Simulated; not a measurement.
**Au (Fm-3m) as a conductor: channels at the Fermi level**

Wanted: the ballistic conductance of Au (Fm-3m) along low-index directions, as a figure of merit for narrow wires.

Calculated with an electronic-structure code; plane-wave DFT, PBEsol, PAW files; ballistic transport by layer matching (Landauer), zero bias.

**1. Set-up**

The structure is cubic, space group Fm-3m (No. 225). Conventional cell: a = 4.070 Å, b = 4.070 Å, c = 4.070 Å, α = 90.00°, β = 90.00°, γ = 90.00°. Nearest to Au lie 12 Au at 2.88 Å.

Coordinates:

```cif
data_structure
_symmetry_space_group_name_H-M 'P 1'
_symmetry_Int_Tables_number 1
_cell_length_a 2.8779
_cell_length_b 2.8779
_cell_length_c 2.8779
_cell_angle_alpha 60.000
_cell_angle_beta 60.000
_cell_angle_gamma 60.000
_cell_volume 16.85
loop_
_atom_site_label
_atom_site_type_symbol
_atom_site_fract_x
_atom_site_fract_y
_atom_site_fract_z
_atom_site_occupancy
Au1 Au 0.00000 0.00000 0.00000 1
```

**2. Ground state**

A single point of the primitive cell comes first: the pressure and the density of states show where the cell and the Fermi level stand, and the states by energy give velocity sums over the whole Fermi surface.

Contents of input.yaml:

```yaml
crystal:
  lattice:
    - [0.0, 2.035, 2.035]
    - [2.035, 0.0, 2.035]
    - [2.035, 2.035, 0.0]
  atoms:
    - { symbol: Au, position: [0.0, 0.0, 0.0] }
hamiltonian:
  xc: pbesol
scf:
  occupations: { method: fermi_dirac, width: 0.1 }
kpoints:
  mp_grid: { grid: [17, 17, 17] }
output:
  states_by_energy: { minimum_broadening: 0.025 }
  dos: { projected: false, e_range: [-8, 6], de: 0.05 }
  forces: true
  stress: true
```

On the command line:

```bash
$ dft run input.yaml --threads 2 --pin off --max-ram 4096MiB --backend cpu --events-out ev --progress --plain --runs-dir out
```

Numbers of over 12 decimals in the logs are rounded to 6 here.

The log of the run:

```text
Engine: dft, x86_64-unknown-linux-gnu
Pseudopotentials: kind: paw
Pseudopotential: Au, paw, valence charge 19, recommended cutoff 420 eV (normal), Au.paw
Functional definition: PBEsol
  exchange = pbesol_x
  correlation = pbesol_c
Crystal: 1 atoms, lattice volume = 16.855 Å³
Basis set: ecut = 420 eV, 331 PW (Γ), exchange–correlation on 40×40×40 points (8 copies of the dense FFT grid, shifted against one another)
Bands: 14, of which v1, the nominal top of the filled ones, is band 10 counted from 1 (9 counted from 0)
Symmetry: 48 space group operations
Space group: Fm-3m (ITA 225), of the structure as read, at distance tolerance 2.6e-5 Å
k-points: 165 of 4913
Non-local potential: Au, projectors of the file, l = 0: 3, l = 1: 2, l = 2: 2, l = 3: 1
PAW form: soft (Blöchl's): semilocal exchange-correlation on the pseudo side does not see the compensation charge
PAW frozen core: Au, regenerated for the run's functional, and the local potential with it (the file was generated under x = pbe(κ = 0.804, μ = 0.219515), c = pbe(β = 0.066725))
PAW one-centre angular grid: Au, 590 points (default); XC on 64 Gauss nodes
Initial density: superposition of atomic densities (neutral atoms: chi_scale 0, normalization atom), corrected by the library's trained network
Initial wavefunctions: pseudopotential atomic-orbital guess
Functional: x = pbesol(κ = 0.804, μ = 0.123457), c = pbesol(β = 0.046)
SCF iter   1: F=—  HF=-13007.105233 eV  |F-HF|=—  |Δ(HF+E_count)|=         —  Δρ=6.46e-3  dr2=6.53e-3  ethr=1.77e-3  ⟨swp⟩=4.6  Hψ=11592  notcnv=0
preconditioner: auto → none  [metal: Δε(μ)=0.081 eV  Ē_g=16.048 eV  σ=0.100 eV  W_gap=0.19  n_scr=8 (ndim 8)  ℏωp=30.0 eV  f_vac=0.000  D(μ)=0.28/eV (n_scr^D=0)  sad-step TF]
SCF iter   2: F=—  HF=-13007.103709 eV  |F-HF|=—  |Δ(HF+E_count)|=   1.52e-3  Δρ=2.83e-3  dr2=1.16e-3  ethr=3.44e-5  ⟨swp⟩=1.0  Hψ=3630  notcnv=0
SCF iter   3: F=—  HF=-13007.103382 eV  |F-HF|=—  |Δ(HF+E_count)|=   3.27e-4  Δρ=4.13e-4  dr2=1.08e-5  ethr=6.13e-6  ⟨swp⟩=2.0  Hψ=3079  notcnv=0
SCF iter   4: F=—  HF=-13007.103385 eV  |F-HF|=—  |Δ(HF+E_count)|=   2.81e-6  Δρ=4.72e-5  dr2=1.93e-7  ethr=5.67e-8  ⟨swp⟩=2.2  Hψ=3374  notcnv=0
iter 5 did not close the SCF: its close was put off for the readings that it lacked (scf_convergence_deferred on its scf_iter line)
SCF iter   5: F=-13007.103385 eV  HF=-13007.103385 eV  |F-HF|=2.84e-10  |Δ(HF+E_count)|=   1.12e-7  Δρ=2.52e-6  dr2=1.96e-10  ethr=1.01e-9  ⟨swp⟩=2.3  Hψ=3746  notcnv=0
SCF iter   6: F=-13007.103385 eV  HF=-13007.103385 eV  |F-HF|=2.18e-11  |Δ(HF+E_count)|=  4.26e-10  Δρ=4.52e-7  dr2=2.70e-11  ethr=1.03e-12  ⟨swp⟩=1.3  Hψ=7027  notcnv=0
SCF 1 converged in 6 iterations: F = -13007.103385 eV  dr2 = 2.70e-11
  greatest PAW one-centre occupation: 1.001 electrons in one spin orbital (limit 2), on the Au atom at site 0 (counted from 0), in its partial waves of l = 0
NSCF: frozen V_eff on 8 k-points
SCF converged after 6 iterations
Free energy (F): -13007.103385 eV
Harris-Foulkes:  -13007.103385 eV  (|F-HF|=2.18e-11)
Internal energy: -13007.093995 eV  (E = F + TS)
E sigma→0 (E₀):  -13007.098690 eV
Entropy (-TS):   -0.009390 eV (-9.390 meV/atom)
Fermi energy:    20.833414 eV
--- Per-component energies (eV) ---
  E_band       = -205.445362
  E_kinetic    = 604.863616
  E_local      = -1689.455441  (includes V_loc(G=0)·N_el)
  E_nonlocal   = 77.600936
  E_hartree    = 719.942716
  E_xc         = -226.731477
  E_vxc        = -274.809050  (∫ρ·V_xc dr)
  E_paw        = -9565.694043  (= ΣΔE_a)
  E_vpaw       = -363.532580  (= ΣTr[D̂ρ^β])
  E_aug_tail   = 0.001451  (compensation charges beyond the density's cutoff)
  E_ewald      = -2927.931232
  E_core_change = 0.309479  (= ΣΔE_core)
  E_smearing   = -0.009390  (= −TS)
  E_closure    = 0.000000  (closes the sum)
  Σ components = -13007.103385   (vs F -13007.103385, Δ=0.00e0)
--- Forces (eV/Å), atoms counted from 1 ---
  atom   1  Au     0.00000000    -0.00000000    -0.00000000
  max |Σ_I F_I| component: 1.11e-31 eV/Å
--- Stress (GPa, compression-positive) ---
        1.643475       0.000000       0.000000
       -0.000000       1.643475       0.000000
       -0.000000       0.000000       1.643475
  P = ⅓ Tr σ = 1.6435 GPa (16.435 kbar)
--- Band table (eV; the first three rows and the last of 165) ---
  k-point 0: bands = [... 6 lower, 16.0135, 16.0135, 17.5786, 17.5786, 35.1564, 39.2155, 39.2155, 39.2155]
  k-point 1: bands = [... 6 lower, 16.0564, 16.0564, 17.5587, 17.5587, 35.3040, 38.4358, 39.3641, 39.3641]
  k-point 2: bands = [... 6 lower, 16.1662, 16.1662, 17.5207, 17.5207, 35.6279, 36.8633, 39.7827, 39.7827]
  k-point 164: bands = [... 6 lower, 15.6790, 17.4429, 19.0982, 25.1088, 26.9529, 27.4933, 30.4404, 42.9833]
```

Elapsed: 69 s, on 2 threads of Intel Xeon Platinum 8488C (Sapphire Rapids), shared host; peak memory 1.1 GiB.

In the SCF lines HF is the Harris–Foulkes energy and dr2 the Hartree energy of the density residual, in eV; the loop may stop once dr2 is under the threshold and the program's other checks hold. Hψ counts applications of the Hamiltonian.

This step gave:

- free energy: -13007.1034 eV
- energy at zero smearing: -13007.0987 eV
- Fermi energy: 20.83 eV
- pressure: 1.643 GPa

The density of states has structure finer than the step of the table below, so its rows give means over 0.25 eV, whole bins alone (the curve runs from -8 to 6 eV). Peaks (eV: height): -6.650: 1.87, -4.500: 3.87, -4.000: 2.10, -3.400: 2.25, -2.050: 3.10.

Cut short of the highest computed levels, where the bands run out. Density of states against energy, zero at the Fermi level; means over each step:

energy (eV), density of states (states/eV a cell) and a bar:
```
    -7.75       0.25 
    -7.50       0.51 ###
    -7.25       0.75 #####
    -7.00       1.21 ##########
    -6.75       1.72 ###############
    -6.50       1.76 ###############
    -6.25       1.63 ##############
    -6.00       1.29 ##########
    -5.75       1.38 ###########
    -5.50       1.80 ################
    -5.25       1.86 ################
    -5.00       2.01 ##################
    -4.75       2.41 ######################
    -4.50       3.23 ##############################
    -4.25       1.62 ##############
    -4.00       1.72 ###############
    -3.75       1.68 ##############
    -3.50       2.06 ##################
    -3.25       1.93 #################
    -3.00       1.62 ##############
    -2.75       1.56 #############
    -2.50       1.71 ###############
    -2.25       2.32 #####################
    -2.00       2.33 #####################
    -1.75       0.89 ######
    -1.50       0.28 
    -1.25       0.28 
    -1.00       0.29 
    -0.75       0.29 
    -0.50       0.28 
    -0.25       0.29 
     0.00       0.29 
     0.25       0.28 
     0.50       0.28 
     0.75       0.28 
     1.00       0.28 
     1.25       0.28 
     1.50       0.27 
     1.75       0.27 
     2.00       0.26 
     2.25       0.26 
     2.50       0.27 
     2.75       0.25 
     3.00       0.26 
     3.25       0.40 #
     3.50       0.35 #
     3.75       0.31 #
     4.00       0.26 
     4.25       0.25 
     4.50       0.27 
     4.75       0.32 #
     5.00       0.35 #
     5.25       0.38 #
     5.50       0.39 #
     5.75       0.39 #
```

The pressure of 1.6 GPa shows that this functional would expand the cell, by an amount that the stiffness sets; the lattice is kept as given.

**3. Current along the normal of (100)**

The cell is set up so that its first two vectors span the (100) plane. A perfect crystal passes every channel, so the count of right-moving states at the Fermi level is the result. The mesh across the current, 28×28, is finer than the density's, because channels open and close sharply across the zone. Energies from -0.27 to 0.27 eV in steps of 0.036 eV cover the slope of the Fermi function at 300 K, so the program can form a conductance.

System of this step: Au. The structure is cubic, space group Fm-3m (No. 225). Conventional cell: a = 4.070 Å, b = 4.070 Å, c = 4.070 Å, α = 90.00°, β = 90.00°, γ = 90.00°. Nearest to Au lie 12 Au at 2.88 Å. built on the (1 0 0) plane.

Contents of input.yaml:

```yaml
crystal:
  lattice:
    - [2.8779245994, 0.0, 0.0]
    - [0.0, 2.8779245994, 0.0]
    - [0.0, 0.0, 4.07]
  atoms:
    - { symbol: Au, position: [0.0, 0.0, 0.0] }
    - { symbol: Au, position: [0.5, 0.5, 0.5] }
hamiltonian:
  xc: pbesol
scf:
  occupations: { method: fermi_dirac, width: 0.1 }
kpoints:
  mp_grid: { grid: [14, 14, 10] }
output:
  transmission:
    leads: [[0, 0]]
    kmesh: [28, 28]
    e_range: [-0.27, 0.27]
    de: 0.036
```

The log of the run:

```text
[...]
Crystal: 2 atoms, lattice volume = 33.710 Å³
Basis set: ecut = 420 eV, 673 PW (Γ)
Bands: 23, of which v1, the nominal top of the filled ones, is band 19 counted from 1 (18 counted from 0)
Symmetry: 32 space group operations
[...]
k-points: 216 of 1960
[...]
SCF iter   1: F=—  HF=-26014.208896 eV  |F-HF|=—  |Δ(HF+E_count)|=         —  Δρ=6.35e-3  dr2=1.25e-2  ethr=1.77e-3  ⟨swp⟩=4.5  Hψ=18358  notcnv=0
[...]
SCF iter   6: F=-26014.205966 eV  HF=-26014.205966 eV  |F-HF|=6.91e-11  |Δ(HF+E_count)|=   3.72e-9  Δρ=3.09e-6  dr2=2.94e-9  ethr=2.63e-10  ⟨swp⟩=2.2  Hψ=10194  notcnv=0
SCF 1 converged in 6 iterations: F = -26014.205966 eV  dr2 = 2.94e-9
[...]
transmission: 72 of 720 steps passed
transmission: 144 of 720 steps passed
[...]
transmission: 720 of 720 steps passed
SCF converged after 6 iterations
Free energy (F): -26014.205966 eV
[...]
Internal energy: -26014.187767 eV  (E = F + TS)
E sigma→0 (E₀):  -26014.196866 eV
Entropy (-TS):   -0.018198 eV (-9.099 meV/atom)
Fermi energy:    20.775892 eV
[...]
--- Band table (eV; the first three rows and the last of 216) ---
  k-point 0: bands = [... 15 lower, 17.5806, 18.7714, 19.1421, 19.1421, 21.6664, 26.6067, 30.7330, 30.7330]
  k-point 1: bands = [... 15 lower, 17.6073, 18.7394, 19.0240, 19.0240, 20.8950, 27.5787, 30.9827, 30.9827]
  k-point 2: bands = [... 15 lower, 17.6854, 18.6476, 18.7030, 18.7030, 19.4425, 29.6474, 31.6938, 31.6938]
  k-point 215: bands = [... 15 lower, 17.4126, 19.1458, 19.1458, 25.5085, 25.5085, 27.0550, 27.0550, 27.0550]
--- Transmission ---
  basis      : 69 plane waves across, 6 finite elements along
  points     : 120, standing for a mesh of 28 x 28
  filling    : by the input's occupations and mesh, since the crystals that have channels conduct as metals do. If one of these is a semiconductor, that mesh has misplaced its level
  energies   : 16 from -0.270000 to 0.270000 eV about the Fermi level, 0.036000 eV apart; the leads are filled to 0.000000 eV, and channels, transmission and decay are at 0.018000 eV
  crystal 0  : Au2, at the sites [0, 0], period 4.0700 Å: whole cells are its period
    offset         : up to 0.0000 Å between an atom of the period and one for which it stands
    filled         : 1.3 meV under the level at which it is neutral
    channels       : 9.553571e-1 a spin
    conductance    : 8.8744e14 S/m² at 300 K; may be off by some 0.0 % by where its bands' edges are placed, 3.5 % from the k-mesh, 0.0 % from the distance to neutral
    slowest decay  : 0.0571 /Å at (0.4643, 0.4286)
```

It took 32 s on 2 threads; peak memory 0.44 GiB; 61 s of CPU time.

This step gave:

* free energy: -26014.2060 eV
* energy at zero smearing: -26014.1969 eV
* Fermi energy: 20.78 eV
* cell area: 8.282 Å²
* ballistic conductance of the lead: 8.87e14 S/m²
* estimated errors of the lead's conductance: 0, 3.5, 0 % (band edges, k-mesh, distance from neutral)
* lead conductance per cell: 0.9486 G₀

Per spin. Table of open channels, zone mean, lead by energy, zero at the Fermi level:

```tsv
energy (eV)	open channels, zone mean, lead
-0.270	0.915
-0.234	0.904
-0.198	0.915
-0.162	0.915
-0.126	0.935
-0.090	0.935
-0.054	0.945
-0.018	0.945
0.018	0.955
0.054	0.955
0.090	0.955
0.126	0.976
0.162	0.976
0.198	0.966
0.234	0.976
0.270	0.991
```

Open channels over k1 and k2. At -0.0180 eV from the Fermi level (the log's summary may quote the solved energy on the other side of it).

Ten even steps from '0' (0.00) to '9' (2.00), each cell a mean:
```
0015555555555555555555555510
0255555555555555555555555552
0555555555555555555555555555
0444444444444444444444444444
0555555555555555555555555555
0555555555555555555555555555
7555555555555555555555555555
9555555555555555555555555555
6444444444444444444444444444
0555555555555555555555555555
0555555555555555555555555555
0555555555555555555555555555
4444444444444444444444444444
9555555555555555555555555555
9555555555555555555555555555
0444444444444444444444444444
0555555555555555555555555555
0444444444444444444444444444
0444444444444444444444444444
0344444444444444444444444443
0024444444444444444444444420
0001111118881111188811111100
```
Columns: k1 (b1) from -0.5 to 0.464; rows upwards: k2 (b2) from -0.5 to 0.464.

K parallel (0, 0); listed up to 1.5 Å⁻¹. Table of Im kz of the slowest decaying states by energy, zero at the Fermi level:

```tsv
energy (eV)	decay 1 (Å⁻¹)	decay 2 (Å⁻¹)	decay 3 (Å⁻¹)	decay 4 (Å⁻¹)
-0.270	0.449	0.866	0.895	0.915
-0.234	0.454	0.871	0.896	0.921
-0.198	0.458	0.876	0.898	0.927
-0.162	0.462	0.881	0.899	0.933
-0.126	0.466	0.886	0.900	0.939
-0.090	0.470	0.891	0.902	0.945
-0.054	0.473	0.896	0.903	0.951
-0.018	0.477	0.901	0.904	0.957
0.018	0.481	0.905	0.906	0.962
0.054	0.484	0.906	0.911	0.967
0.090	0.487	0.908	0.916	0.973
0.126	0.491	0.909	0.921	0.978
0.162	0.494	0.910	0.926	0.983
0.198	0.497	0.911	0.931	0.988
0.234	0.500	0.912	0.936	0.993
0.270	0.503	0.913	0.941	0.998
```

The program's largest error estimate for it is 3.5 %, from the k-mesh.

By hand: G/A = G0 N/A = 7.748×10⁻⁵ S × 0.9486 / 8.282×10⁻²⁰ m² = 0.887×10¹⁵ S/m², with N the thermal mean of the channels per spin.

**4. Current along the normal of (110)**

The cell is set up so that its first two vectors span the (110) plane. A perfect crystal passes every channel, so the count of right-moving states at the Fermi level is the result.

This run holds the same structure in another cell (b 2.878 → 4.070 Å, c 4.070 → 2.878 Å).

Contents of input.yaml:

```yaml
crystal:
  lattice:
    - [2.8779245994, 0.0, 0.0]
    - [0.0, 4.07, 0.0]
    - [0.0, 0.0, 2.8779245994]
  atoms:
    - { symbol: Au, position: [0.0, 0.0, 0.0] }
    - { symbol: Au, position: [0.5, 0.5, 0.5] }
hamiltonian:
  xc: pbesol
scf:
  occupations: { method: fermi_dirac, width: 0.1 }
kpoints:
  mp_grid: { grid: [14, 10, 14] }
output:
  transmission:
    leads: [[0, 0]]
    kmesh: [28, 20]
    e_range: [-0.27, 0.27]
    de: 0.036
```

The log of the run:

```text
[...]
Crystal: 2 atoms, lattice volume = 33.710 Å³
Basis set: ecut = 420 eV, 673 PW (Γ)
Bands: 23, of which v1, the nominal top of the filled ones, is band 19 counted from 1 (18 counted from 0)
Symmetry: 32 space group operations
[...]
k-points: 216 of 1960
[...]
SCF iter   1: F=—  HF=-26014.208907 eV  |F-HF|=—  |Δ(HF+E_count)|=         —  Δρ=6.35e-3  dr2=1.25e-2  ethr=1.77e-3  ⟨swp⟩=4.5  Hψ=18371  notcnv=0
[...]
SCF iter   6: F=-26014.205966 eV  HF=-26014.205966 eV  |F-HF|=6.18e-11  |Δ(HF+E_count)|=   3.29e-9  Δρ=3.08e-6  dr2=2.90e-9  ethr=2.63e-10  ⟨swp⟩=2.2  Hψ=10163  notcnv=0
SCF 1 converged in 6 iterations: F = -26014.205966 eV  dr2 = 2.90e-9
[...]
transmission: 68 of 660 steps passed
transmission: 132 of 660 steps passed
[...]
transmission: 660 of 660 steps passed
SCF converged after 6 iterations
Free energy (F): -26014.205966 eV
[...]
Internal energy: -26014.187767 eV  (E = F + TS)
E sigma→0 (E₀):  -26014.196866 eV
Entropy (-TS):   -0.018198 eV (-9.099 meV/atom)
Fermi energy:    20.775891 eV
[...]
--- Band table (eV; the first three rows and the last of 216) ---
  k-point 0: bands = [... 15 lower, 17.5806, 18.7714, 19.1421, 19.1421, 21.6664, 26.6067, 30.7330, 30.7330]
  k-point 1: bands = [... 15 lower, 17.5851, 18.6739, 18.7308, 19.1027, 22.1998, 26.4640, 30.2811, 30.9747]
  k-point 2: bands = [... 15 lower, 17.6212, 17.9652, 18.4122, 18.9861, 23.3303, 25.9979, 29.3464, 31.6665]
  k-point 215: bands = [... 15 lower, 17.4126, 19.1458, 19.1458, 25.5085, 25.5085, 27.0550, 27.0550, 27.0550]
--- Transmission ---
  basis      : 101 plane waves across, 4 finite elements along
  points     : 165, standing for a mesh of 28 x 20
[...]
crystal 0  : Au2, at the sites [0, 0], period 2.8779 Å: whole cells are its period
[...]
filled         : 1.1 meV under the level at which it is neutral
    channels       : 1.405357e0 a spin
[...]
slowest decay  : 0.0237 /Å at (0.0000, 0.4000)
```

Elapsed: 64 s, on 2 threads; peak memory 0.45 GiB.

This step gave:

| Property | Result |
| --- | --- |
| cell area | 11.71 Å² |
| ballistic conductance of the lead | 9.24e14 S/m² |
| lead conductance per cell | 1.397 G₀ |

Per spin. The open channels, zone mean, lead by energy, zero at the Fermi level:

```tsv
energy (eV)	open channels, zone mean, lead
-0.270	1.37
-0.234	1.37
-0.198	1.37
-0.162	1.38
-0.126	1.38
-0.090	1.38
-0.054	1.38
-0.018	1.40
0.018	1.41
0.054	1.41
0.090	1.41
0.126	1.40
0.162	1.40
0.198	1.40
0.234	1.40
0.270	1.43
```

Open channels over k1 and k2. At -0.0180 eV from the Fermi level (the log's summary may quote the solved energy on the other side of it).

Values, 12 rows by 16 columns, each cell a mean:
```
2.00 2.00 2.00 2.00 2.00 2.00 1.83 0.80 0.80 1.14 2.00 2.00 2.00 2.00 2.00 2.00
1.66 1.20 1.20 1.54 1.89 2.00 2.00 2.00 2.00 2.00 2.00 2.00 1.80 1.29 1.20 1.20
1.57 1.00 1.00 1.00 1.17 1.57 2.00 2.00 2.00 2.00 1.91 1.40 1.00 1.00 1.00 1.00
1.57 1.00 1.00 1.00 1.00 1.00 1.43 1.83 2.00 1.66 1.17 1.00 1.00 1.00 1.00 1.00
1.57 1.00 1.00 1.00 1.00 1.00 1.00 1.11 1.20 1.03 1.00 1.00 1.00 1.00 1.00 1.00
1.57 1.00 1.00 1.00 1.00 1.00 1.00 1.00 1.00 1.00 1.00 1.00 1.00 1.00 1.00 1.00
1.57 1.00 1.00 1.00 1.00 1.00 1.00 1.00 1.00 1.00 1.00 1.00 1.00 1.00 1.00 1.00
1.57 1.00 1.00 1.00 1.00 1.00 1.14 1.54 1.80 1.29 1.06 1.00 1.00 1.00 1.00 1.00
1.57 1.00 1.00 1.00 1.00 1.17 1.89 2.00 2.00 2.00 1.63 1.00 1.00 1.00 1.00 1.00
1.57 1.00 1.00 1.23 1.66 2.00 2.00 2.00 2.00 2.00 2.00 2.00 1.40 1.06 1.00 1.00
1.91 1.80 1.80 1.91 2.00 2.00 1.94 1.60 1.60 1.71 2.00 2.00 2.00 1.83 1.80 1.80
2.00 2.00 2.00 2.00 2.00 2.00 1.71 0.00 0.00 0.57 2.00 2.00 2.00 2.00 2.00 2.00
```
Columns: k1 (b1) from -0.5 to 0.464; rows upwards: k2 (b2) from -0.5 to 0.45.

K parallel (0, 0); listed up to 1.5 Å⁻¹. Im kz of the slowest decaying states against energy, zero at the Fermi level:

```tsv
energy (eV)	decay 1 (Å⁻¹)	decay 2 (Å⁻¹)	decay 3 (Å⁻¹)	decay 4 (Å⁻¹)
-0.270	0.163	0.523	0.545	0.820
-0.234	0.163	0.526	0.545	0.822
-0.198	0.162	0.530	0.546	0.825
-0.162	0.161	0.533	0.546	0.827
-0.126	0.160	0.536	0.547	0.829
-0.090	0.159	0.539	0.547	0.831
-0.054	0.157	0.542	0.547	0.833
-0.018	0.156	0.545	0.548	0.835
0.018	0.154	0.547	0.548	0.837
0.054	0.152	0.548	0.550	0.839
0.090	0.150	0.549	0.553	0.841
0.126	0.148	0.549	0.555	0.843
0.162	0.146	0.549	0.558	0.844
0.198	0.144	0.550	0.560	0.846
0.234	0.141	0.550	0.563	0.848
0.270	0.138	0.550	0.565	0.850
```

The ballistic conductance of the lead is 9.2e14 S/m², 4.1 % over the 8.9e14 S/m² of the last finished run, no more than the error estimates, leads' steps apart, of 3.5 and 3.5 % together.

[end of part 1 of 2]

[Logs are printed without paths, hosts, clocks, repeated set-up lines and the standing remarks that a program may print on its own settings, such as how far it seeks lower states.]

[Hosts, paths, dates, database ids (printed as entryN), source tags and the programs' standing remarks are cut or masked in the printed files.]
